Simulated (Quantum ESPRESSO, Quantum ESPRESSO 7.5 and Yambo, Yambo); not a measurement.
**A GW chain in Yambo: InP (P6_3mc)**

Aim: the G0W0 gap of InP (P6_3mc) on LDA, step by step.

Method: LDA and many-body steps on it, plane waves, in Quantum ESPRESSO 7.5 and Yambo 5.3.0.

## (1) The starting structure

It takes space group P6_3mc (No. 186, hexagonal). The conventional cell has a = 4.168 Å, b = 4.168 Å, c = 6.840 Å, α = 90.00°, β = 90.00°, γ = 120.00°. Nearest to In lie 4 P at 2.55 to 2.56 Å. Nearest to P lie 4 In at 2.55 to 2.56 Å. Farther neighbours are not listed.

The cell and positions are those that the Materials Project relaxed with its own functionals (PBE, PBE+U or r2SCAN), kept fixed. This is not the form that InP usually takes at ambient conditions.

## (2) Ground state

This step: Quantum ESPRESSO 7.5; DFT, LDA, plane waves, norm-conserving pseudopotentials.

The ground-state density comes first.

pw.in reads:

```
&control
  calculation = 'scf'
  prefix = 'x'
  outdir = 'o'
  pseudo_dir = 'pseudo'
/
&system
  ibrav = 0
  nat = 4
  ntyp = 2
  ecutwfc = 80.0
  nbnd = 32
  force_symmorphic = .true.
/
&electrons
  conv_thr = 1e-10
  electron_maxstep = 80
  mixing_beta = 0.5
/
ATOMIC_SPECIES
  In 114.82 In.upf
  P 30.974 P.upf
CELL_PARAMETERS angstrom
  4.1681106533 -0.0000000000 0.0000000000
  -2.0840553266 3.6096897115 0.0000000000
  0.0000000000 0.0000000000 6.8399900700
ATOMIC_POSITIONS crystal
  In 0.6666666667 0.3333333333 0.5001962500
  In 0.3333333333 0.6666666667 0.0001962500
  P 0.6666666667 0.3333333333 0.8748047500
  P 0.3333333333 0.6666666667 0.3748047500
K_POINTS automatic
  6 6 4 0 0 0
```

Started as:

```bash
$ OMP_NUM_THREADS=1 mpirun -n 4 pw.x -nk 4 -in pw.in > pw.out
```

The log of the run:

```text
Program PWSCF v.7.5 starts

     This program is part of the open-source Quantum ESPRESSO suite
     for quantum simulation of materials; please cite
         "P. Giannozzi et al., J. Phys.:Condens. Matter 21 395502 (2009);
         "P. Giannozzi et al., J. Phys.:Condens. Matter 29 465901 (2017);
         "P. Giannozzi et al., J. Chem. Phys. 152 154105 (2020);
     in publications or presentations arising from this work. More details at
     Message from routine setup:
     using ibrav=0 with symmetry is DISCOURAGED, use correct ibrav instead

     G-vector sticks info

     bravais-lattice index     =            0
     lattice parameter (alat)  =       7.8766  a.u.
     unit-cell volume          =     694.4823 (a.u.)^3
     number of atoms/cell      =            4
     number of atomic types    =            2
     number of electrons       =        52.00
     number of Kohn-Sham states=           32
     kinetic-energy cutoff     =      80.0000  Ry
     charge density cutoff     =     320.0000  Ry
     scf convergence threshold =      1.0E-10
     mixing beta               =       0.5000
     number of iterations used =            8  plain     mixing
     Exchange-correlation= SLA  PW   NOGX NOGC
                           (   1   4   0   0   0   0   0)

     celldm(1)=   7.876588  celldm(2)=   0.000000  celldm(3)=   0.000000
     celldm(4)=   0.000000  celldm(5)=   0.000000  celldm(6)=   0.000000

     crystal axes: (cart. coord. in units of alat)
               a(1) = (   1.000000  -0.000000   0.000000 )
               a(2) = (  -0.500000   0.866025   0.000000 )
               a(3) = (   0.000000   0.000000   1.641029 )

     reciprocal axes: (cart. coord. in units 2 pi/alat)
               b(1) = (  1.000000  0.577350 -0.000000 )
               b(2) = (  0.000000  1.154701 -0.000000 )
               b(3) = ( -0.000000 -0.000000  0.609374 )
     Pseudo is Norm-conserving + core correction, Zval = 21.0
     Generated using ONCVPSP code by D. R. Hamann
     Using radial grid of 1894 points,  6 beta functions with:
     Pseudo is Norm-conserving + core correction, Zval =  5.0
     Generated using ONCVPSP code by D. R. Hamann
     Using radial grid of 1298 points,  6 beta functions with:
     In               21.00   114.82000     In( 1.00)
     P                 5.00    30.97400     P ( 1.00)

      6 Sym. Ops. (no inversion) found

   Cartesian axes

     site n.     atom                  positions (alat units)
         1        In     tau(   1) = (   0.5000000   0.2886751   0.8208365  )
         2        In     tau(   2) = (  -0.0000000   0.5773503   0.0003221  )
         3        P      tau(   3) = (   0.5000000   0.2886751   1.4355799  )
         4        P      tau(   4) = (  -0.0000000   0.5773503   0.6150654  )

     number of k points=    24
                       cart. coord. in units 2pi/alat
        k(    1) = (   0.0000000   0.0000000   0.0000000), wk =   0.0138889
        k(    2) = (   0.0000000   0.0000000   0.1523434), wk =   0.0277778
        k(    3) = (   0.0000000   0.0000000  -0.3046869), wk =   0.0138889
        k(    4) = (   0.0000000   0.1924501   0.0000000), wk =   0.0833333
        k(    5) = (   0.0000000   0.1924501   0.1523434), wk =   0.0833333
        k(    6) = (   0.0000000   0.1924501  -0.3046869), wk =   0.0833333
        k(    7) = (   0.0000000   0.3849002   0.0000000), wk =   0.0833333
        k(    8) = (   0.0000000   0.3849002   0.1523434), wk =   0.0833333
        k(    9) = (   0.0000000   0.3849002  -0.3046869), wk =   0.0833333
        k(   10) = (   0.0000000  -0.5773503   0.0000000), wk =   0.0416667
     [... 12 further rows ...]
        k(   23) = (   0.0000000  -0.3849002   0.1523434), wk =   0.0833333
        k(   24) = (  -0.1666667  -0.4811252   0.1523434), wk =   0.1666667

     Dense  grid:    67105 G-vectors     FFT dimensions: (  45,  45,  75)

     Initial potential from superposition of free atoms

     starting charge      51.9939, renormalised to      52.0000
     Starting wfcs are   34 randomized atomic wfcs

     per-process dynamical memory:    69.1 Mb

     Self-consistent Calculation

     iteration #  1     ecut=    80.00 Ry     beta= 0.50

     Threshold (ethr) on eigenvalues was too large:
     Diagonalizing with lowered threshold

     total energy              =    -825.24268961 Ry
     estimated scf accuracy    <       0.19296546 Ry

     iteration #  2     ecut=    80.00 Ry     beta= 0.50

     total energy              =    -825.28481484 Ry
     estimated scf accuracy    <       0.01608627 Ry

     iteration #  3     ecut=    80.00 Ry     beta= 0.50

     total energy              =    -825.28590599 Ry
     estimated scf accuracy    <       0.00242778 Ry

     iteration #  4     ecut=    80.00 Ry     beta= 0.50

     total energy              =    -825.28598308 Ry
     estimated scf accuracy    <       0.00005401 Ry

     iteration #  5     ecut=    80.00 Ry     beta= 0.50

     total energy              =    -825.28600043 Ry
     estimated scf accuracy    <       0.00000208 Ry

     iteration #  6     ecut=    80.00 Ry     beta= 0.50

     total energy              =    -825.28600080 Ry
     estimated scf accuracy    <       0.00000025 Ry

     iteration #  7     ecut=    80.00 Ry     beta= 0.50

     total energy              =    -825.28600082 Ry
     estimated scf accuracy    <       0.00000001 Ry

     iteration #  8     ecut=    80.00 Ry     beta= 0.50

     total energy              =    -825.28600082 Ry
     estimated scf accuracy    <          1.7E-09 Ry

     iteration #  9     ecut=    80.00 Ry     beta= 0.50

     total energy              =    -825.28600082 Ry
     estimated scf accuracy    <          3.6E-10 Ry

     iteration # 10     ecut=    80.00 Ry     beta= 0.50

     End of self-consistent calculation

          k = 0.0000 0.0000 0.0000 (  8449 PWs)   bands (ev):

  -106.9257-106.9257 -65.5162 -65.5160 -65.5152 -65.5152 -65.5152 -65.5152
    -6.4915  -6.3795  -6.3723  -6.3723  -6.3511  -6.3511  -6.2509  -6.2509
    -6.2185  -6.2185  -3.6655  -1.9785   2.0219   6.7742   6.7742   7.6871
     7.7971   7.7971   8.2138   8.8004  11.6163  11.6163  11.9107  13.1338

          k = 0.0000 0.0000 0.1523 (  8413 PWs)   bands (ev):

  -106.9257-106.9257 -65.5162 -65.5160 -65.5152 -65.5152 -65.5152 -65.5152
    -6.4755  -6.3963  -6.3700  -6.3700  -6.3549  -6.3549  -6.2454  -6.2454
    -6.2226  -6.2226  -3.4928  -2.3528   2.7043   6.0859   6.9004   6.9004
     7.6166   7.6166   8.9603   9.3649  11.7776  11.7794  11.7794  12.8095

          k = 0.0000 0.0000-0.3047 (  8364 PWs)   bands (ev):

  -106.9257-106.9257 -65.5161 -65.5161 -65.5152 -65.5152 -65.5152 -65.5152
    -6.4362  -6.4362  -6.3632  -6.3632  -6.3632  -6.3632  -6.2333  -6.2333
    -6.2333  -6.2333  -3.0072  -3.0072   4.2460   4.2460   7.2325   7.2325
     7.2325   7.2325   9.3703   9.3704  12.2254  12.2254  12.2254  12.2254

          k = 0.0000 0.1925 0.0000 (  8407 PWs)   bands (ev):

     [... further k-points ...]

     highest occupied, lowest unoccupied level (ev):     7.7971    8.2138

!    total energy              =    -825.28600082 Ry
     estimated scf accuracy    <          1.0E-11 Ry

     The total energy is the sum of the following terms:
     one-electron contribution =    -592.51250813 Ry
     hartree contribution      =     299.80785758 Ry
     xc contribution           =    -119.70682635 Ry
     ewald contribution        =    -412.87452392 Ry

     convergence has been achieved in  10 iterations

     XML data file, charge density, pseudopotentials, collected wavefunctions

=------------------------------------------------------------------------------=
   JOB DONE.
=------------------------------------------------------------------------------=
```

It took 29 s on 4 MPI ranks of Arm Neoverse V1, shared host; peak memory 0.49 GiB; 1.9 min of CPU time.

This step gave:

```yaml
total_energy: -11228.5881 eV
gap: 0.4168 eV
k_of_the_valence_top: 0, 0, 0
k_of_the_conduction_bottom: 0, 0, 0
least_direct_gap: 0.4168 eV
```

The gap is direct, at Γ.

## (3) Bands along the symmetry lines

The cheap functional maps the bands first; the places of the edges decide which points the dearer methods must see.

pw.in reads:

```
&control
  calculation = 'bands'
  prefix = 'x'
  outdir = 'o'
  pseudo_dir = 'pseudo'
/
&system
  ibrav = 0
  nat = 4
  ntyp = 2
  ecutwfc = 80.0
  nbnd = 32
  force_symmorphic = .true.
/
&electrons
  conv_thr = 1e-9
  electron_maxstep = 80
  diago_full_acc = .true.
  diago_thr_init = 5e-6
/
ATOMIC_SPECIES
  In 114.82 In.upf
  P 30.974 P.upf
CELL_PARAMETERS angstrom
  4.1681106533 -0.0000000000 0.0000000000
  -2.0840553266 3.6096897115 0.0000000000
  0.0000000000 0.0000000000 6.8399900700
ATOMIC_POSITIONS crystal
  In 0.6666666667 0.3333333333 0.5001962500
  In 0.3333333333 0.6666666667 0.0001962500
  P 0.6666666667 0.3333333333 0.8748047500
  P 0.3333333333 0.6666666667 0.3748047500
K_POINTS crystal
  75
  0.00000000 0.00000000 0.00000000 1
  0.06250000 0.00000000 0.00000000 1
  0.12500000 0.00000000 0.00000000 1
  0.18750000 0.00000000 0.00000000 1
  0.25000000 0.00000000 0.00000000 1
  0.31250000 0.00000000 0.00000000 1
  0.37500000 0.00000000 0.00000000 1
  0.43750000 0.00000000 0.00000000 1
  0.50000000 0.00000000 0.00000000 1
  0.47916667 0.04166667 0.00000000 1
  0.45833333 0.08333333 0.00000000 1
  0.43750000 0.12500000 0.00000000 1
  0.41666666 0.16666666 0.00000000 1
  0.39583333 0.20833333 0.00000000 1
  0.37500000 0.25000000 0.00000000 1
  0.35416666 0.29166666 0.00000000 1
  0.33333333 0.33333333 0.00000000 1
  0.29166666 0.29166666 0.00000000 1
  0.25000000 0.25000000 0.00000000 1
  0.20833333 0.20833333 0.00000000 1
  0.16666666 0.16666666 0.00000000 1
  0.12500000 0.12500000 0.00000000 1
  0.08333333 0.08333333 0.00000000 1
  0.04166667 0.04166667 0.00000000 1
  0.00000000 0.00000000 0.00000000 1
  0.00000000 0.00000000 0.06250000 1
  0.00000000 0.00000000 0.12500000 1
  0.00000000 0.00000000 0.18750000 1
  0.00000000 0.00000000 0.25000000 1
  0.00000000 0.00000000 0.31250000 1
  0.00000000 0.00000000 0.37500000 1
  0.00000000 0.00000000 0.43750000 1
  0.00000000 0.00000000 0.50000000 1
  0.06250000 0.00000000 0.50000000 1
  0.12500000 0.00000000 0.50000000 1
  0.18750000 0.00000000 0.50000000 1
  0.25000000 0.00000000 0.50000000 1
  0.31250000 0.00000000 0.50000000 1
  0.37500000 0.00000000 0.50000000 1
  0.43750000 0.00000000 0.50000000 1
  0.50000000 0.00000000 0.50000000 1
  0.47916667 0.04166667 0.50000000 1
  0.45833333 0.08333333 0.50000000 1
  0.43750000 0.12500000 0.50000000 1
  0.41666666 0.16666666 0.50000000 1
  0.39583333 0.20833333 0.50000000 1
  0.37500000 0.25000000 0.50000000 1
  0.35416666 0.29166666 0.50000000 1
  0.33333333 0.33333333 0.50000000 1
  0.29166666 0.29166666 0.50000000 1
  0.25000000 0.25000000 0.50000000 1
  0.20833333 0.20833333 0.50000000 1
  0.16666666 0.16666666 0.50000000 1
  0.12500000 0.12500000 0.50000000 1
  0.08333333 0.08333333 0.50000000 1
  0.04166667 0.04166667 0.50000000 1
  0.00000000 0.00000000 0.50000000 1
  0.50000000 0.00000000 0.50000000 1
  0.50000000 0.00000000 0.43750000 1
  0.50000000 0.00000000 0.37500000 1
  0.50000000 0.00000000 0.31250000 1
  0.50000000 0.00000000 0.25000000 1
  0.50000000 0.00000000 0.18750000 1
  0.50000000 0.00000000 0.12500000 1
  0.50000000 0.00000000 0.06250000 1
  0.50000000 0.00000000 0.00000000 1
  0.33333333 0.33333333 0.50000000 1
  0.33333333 0.33333333 0.43750000 1
  0.33333333 0.33333333 0.37500000 1
  0.33333333 0.33333333 0.31250000 1
  0.33333333 0.33333333 0.25000000 1
  0.33333333 0.33333333 0.18750000 1
  0.33333333 0.33333333 0.12500000 1
  0.33333333 0.33333333 0.06250000 1
  0.33333333 0.33333333 0.00000000 1
```

The log of the run:

```text
[banner, memory and clock lines left out]
Program PWSCF v.7.5 starts

     Atomic positions and unit cell read from directory:
     o/x.save/

     Message from routine setup:
     using ibrav=0 with symmetry is DISCOURAGED, use correct ibrav instead

     G-vector sticks info

     bravais-lattice index     =            0
     lattice parameter (alat)  =       7.8766  a.u.
     unit-cell volume          =     694.4823 (a.u.)^3
     number of atoms/cell      =            4
     number of atomic types    =            2
     number of electrons       =        52.00
     number of Kohn-Sham states=           32
     kinetic-energy cutoff     =      80.0000  Ry
     charge density cutoff     =     320.0000  Ry
     Exchange-correlation= SLA  PW   NOGX NOGC
                           (   1   4   0   0   0   0   0)

     celldm(1)=   7.876588  celldm(2)=   0.000000  celldm(3)=   0.000000
     celldm(4)=   0.000000  celldm(5)=   0.000000  celldm(6)=   0.000000

     crystal axes: (cart. coord. in units of alat)
               a(1) = (   1.000000  -0.000000   0.000000 )
               a(2) = (  -0.500000   0.866025   0.000000 )
               a(3) = (   0.000000   0.000000   1.641029 )

     reciprocal axes: (cart. coord. in units 2 pi/alat)
               b(1) = (  1.000000  0.577350 -0.000000 )
               b(2) = (  0.000000  1.154701 -0.000000 )
               b(3) = ( -0.000000 -0.000000  0.609374 )
     Pseudo is Norm-conserving + core correction, Zval = 21.0
     Generated using ONCVPSP code by D. R. Hamann
     Using radial grid of 1894 points,  6 beta functions with:
     Pseudo is Norm-conserving + core correction, Zval =  5.0
     Generated using ONCVPSP code by D. R. Hamann
     Using radial grid of 1298 points,  6 beta functions with:
     In               21.00   114.82000     In( 1.00)
     P                 5.00    30.97400     P ( 1.00)

      6 Sym. Ops. (no inversion) found

   Cartesian axes

     site n.     atom                  positions (alat units)
         1        In     tau(   1) = (   0.5000000   0.2886751   0.8208365  )
         2        In     tau(   2) = (  -0.0000000   0.5773503   0.0003221  )
         3        P      tau(   3) = (   0.5000000   0.2886751   1.4355799  )
         4        P      tau(   4) = (  -0.0000000   0.5773503   0.6150654  )

     number of k points=    75
                       cart. coord. in units 2pi/alat
        k(    1) = (   0.0000000   0.0000000   0.0000000), wk =   0.0266667
        k(    2) = (   0.0625000   0.0360844   0.0000000), wk =   0.0266667
        k(    3) = (   0.1250000   0.0721688   0.0000000), wk =   0.0266667
[...]
[... 63 further rows ...]
        k(   74) = (   0.3333333   0.5773503   0.0380859), wk =   0.0266667
        k(   75) = (   0.3333333   0.5773503   0.0000000), wk =   0.0266667

     Dense  grid:    67105 G-vectors     FFT dimensions: (  45,  45,  75)

     The potential is recalculated from file :
     o/x.save/charge-density

     Starting wfcs are   34 randomized atomic wfcs

     Band Structure Calculation

     End of band structure calculation

          k = 0.0000 0.0000 0.0000 (  8449 PWs)   bands (ev):

  -106.9257-106.9257 -65.5162 -65.5160 -65.5152 -65.5152 -65.5152 -65.5152
    -6.4915  -6.3795  -6.3723  -6.3723  -6.3511  -6.3511  -6.2509  -6.2509
    -6.2185  -6.2185  -3.6655  -1.9785   2.0219   6.7742   6.7742   7.6871
     7.7971   7.7971   8.2138   8.8004  11.6163  11.6163  11.9107  13.1339

          k = 0.0625 0.0361 0.0000 (  8413 PWs)   bands (ev):

  -106.9257-106.9257 -65.5162 -65.5160 -65.5152 -65.5152 -65.5152 -65.5152
[...]
k = 0.1250 0.0722 0.0000 (  8405 PWs)   bands (ev):

  -106.9257-106.9257 -65.5162 -65.5160 -65.5152 -65.5152 -65.5152 -65.5152
[...]
k = 0.3333 0.5774 0.0381 (  8397 PWs)   bands (ev):

  -106.9257-106.9257 -65.5161 -65.5161 -65.5153 -65.5153 -65.5153 -65.5153
[...]
k = 0.3333 0.5774 0.0000 (  8397 PWs)   bands (ev):

  -106.9257-106.9257 -65.5161 -65.5161 -65.5153 -65.5153 -65.5153 -65.5153
[...]
-6.2443  -6.2169  -1.4941  -1.4941   2.4705   2.4705   3.9192   5.2525
     5.2525   5.4889  10.2669  11.9125  11.9125  13.9366  13.9374  13.9374

     XML data file, pseudopotentials, collected wavefunctions
```

It took 23 s on 4 MPI ranks; peak memory 0.36 GiB; 91 s of CPU time.

This step gave:

* gap: 0.4168 eV
* k of the valence top: 0, 0, 0
* k of the conduction bottom: 0, 0, 0
* least direct gap: 0.4168 eV

The gap is 0.417 eV, as in the run before at this level.

The electronic bands at the labelled points (eV, zero at the top of the highest filled band):

```
    point  band 23  band 24  band 25  band 26  band 27  band 28  band 29  band 30
        Γ    -1.02    -0.11     0.00     0.00     0.42     1.00     3.82     3.82
  halfway    -2.89    -1.77    -0.81    -0.54     2.02     2.21     3.98     4.36
        M    -3.48    -2.31    -1.96    -1.00     1.69     2.35     3.55     4.66
  halfway    -3.51    -2.84    -2.08    -1.76     2.91     2.99     3.33     5.04
        K    -3.88    -2.54    -2.54    -2.31     2.47     4.12     4.12     6.14
  halfway    -3.31    -2.33    -1.02    -0.95     2.65     3.02     3.62     3.92
        Γ    -1.02    -0.11     0.00     0.00     0.42     1.00     3.82     3.82
  halfway    -0.90    -0.90    -0.18    -0.18     1.16     1.57     3.98     3.98
        A    -0.56    -0.56    -0.56    -0.56     1.57     1.57     4.43     4.43
  halfway    -1.96    -1.96    -1.24    -1.24     2.27     2.27     3.90     3.90
        L    -1.81    -1.81    -1.75    -1.75     1.58     1.58     3.18     3.18
  halfway    -2.67    -2.67    -1.55    -1.55     2.16     2.16     3.91     3.91
        H    -3.23    -3.23    -1.45    -1.45     2.36     2.36     4.52     4.52
  halfway    -1.91    -1.91    -1.76    -1.76     2.82     2.82     3.86     3.86
        A    -0.56    -0.56    -0.56    -0.56     1.57     1.57     4.43     4.43
jump to L    -1.81    -1.81    -1.75    -1.75     1.58     1.58     3.18     3.18
  halfway    -2.90    -2.16    -1.59    -1.25     1.58     1.80     3.77     4.04
        M    -3.48    -2.31    -1.96    -1.00     1.69     2.35     3.55     4.66
jump to H    -3.23    -3.23    -1.45    -1.45     2.36     2.36     4.52     4.52
  halfway    -3.71    -2.63    -2.03    -2.03     3.09     3.24     3.24     5.50
        K    -3.88    -2.54    -2.54    -2.31     2.47     4.12     4.12     6.14
```

(Part 1 of 3 ends here.)

[Paths, hosts, dates, memory and timing lines, banners, echoed tables and standing remarks are left out of the program output.]

[Logs are printed without paths, hosts, clocks, repeated set-up lines and the standing remarks that a program may print on its own settings, such as how far it seeks lower states.]

[Runs of the session that timed out or met a known fault of the program may be left out.]

[Hosts, paths, dates, database ids (printed as entryN), source tags and the programs' standing remarks are cut or masked in the printed files.]
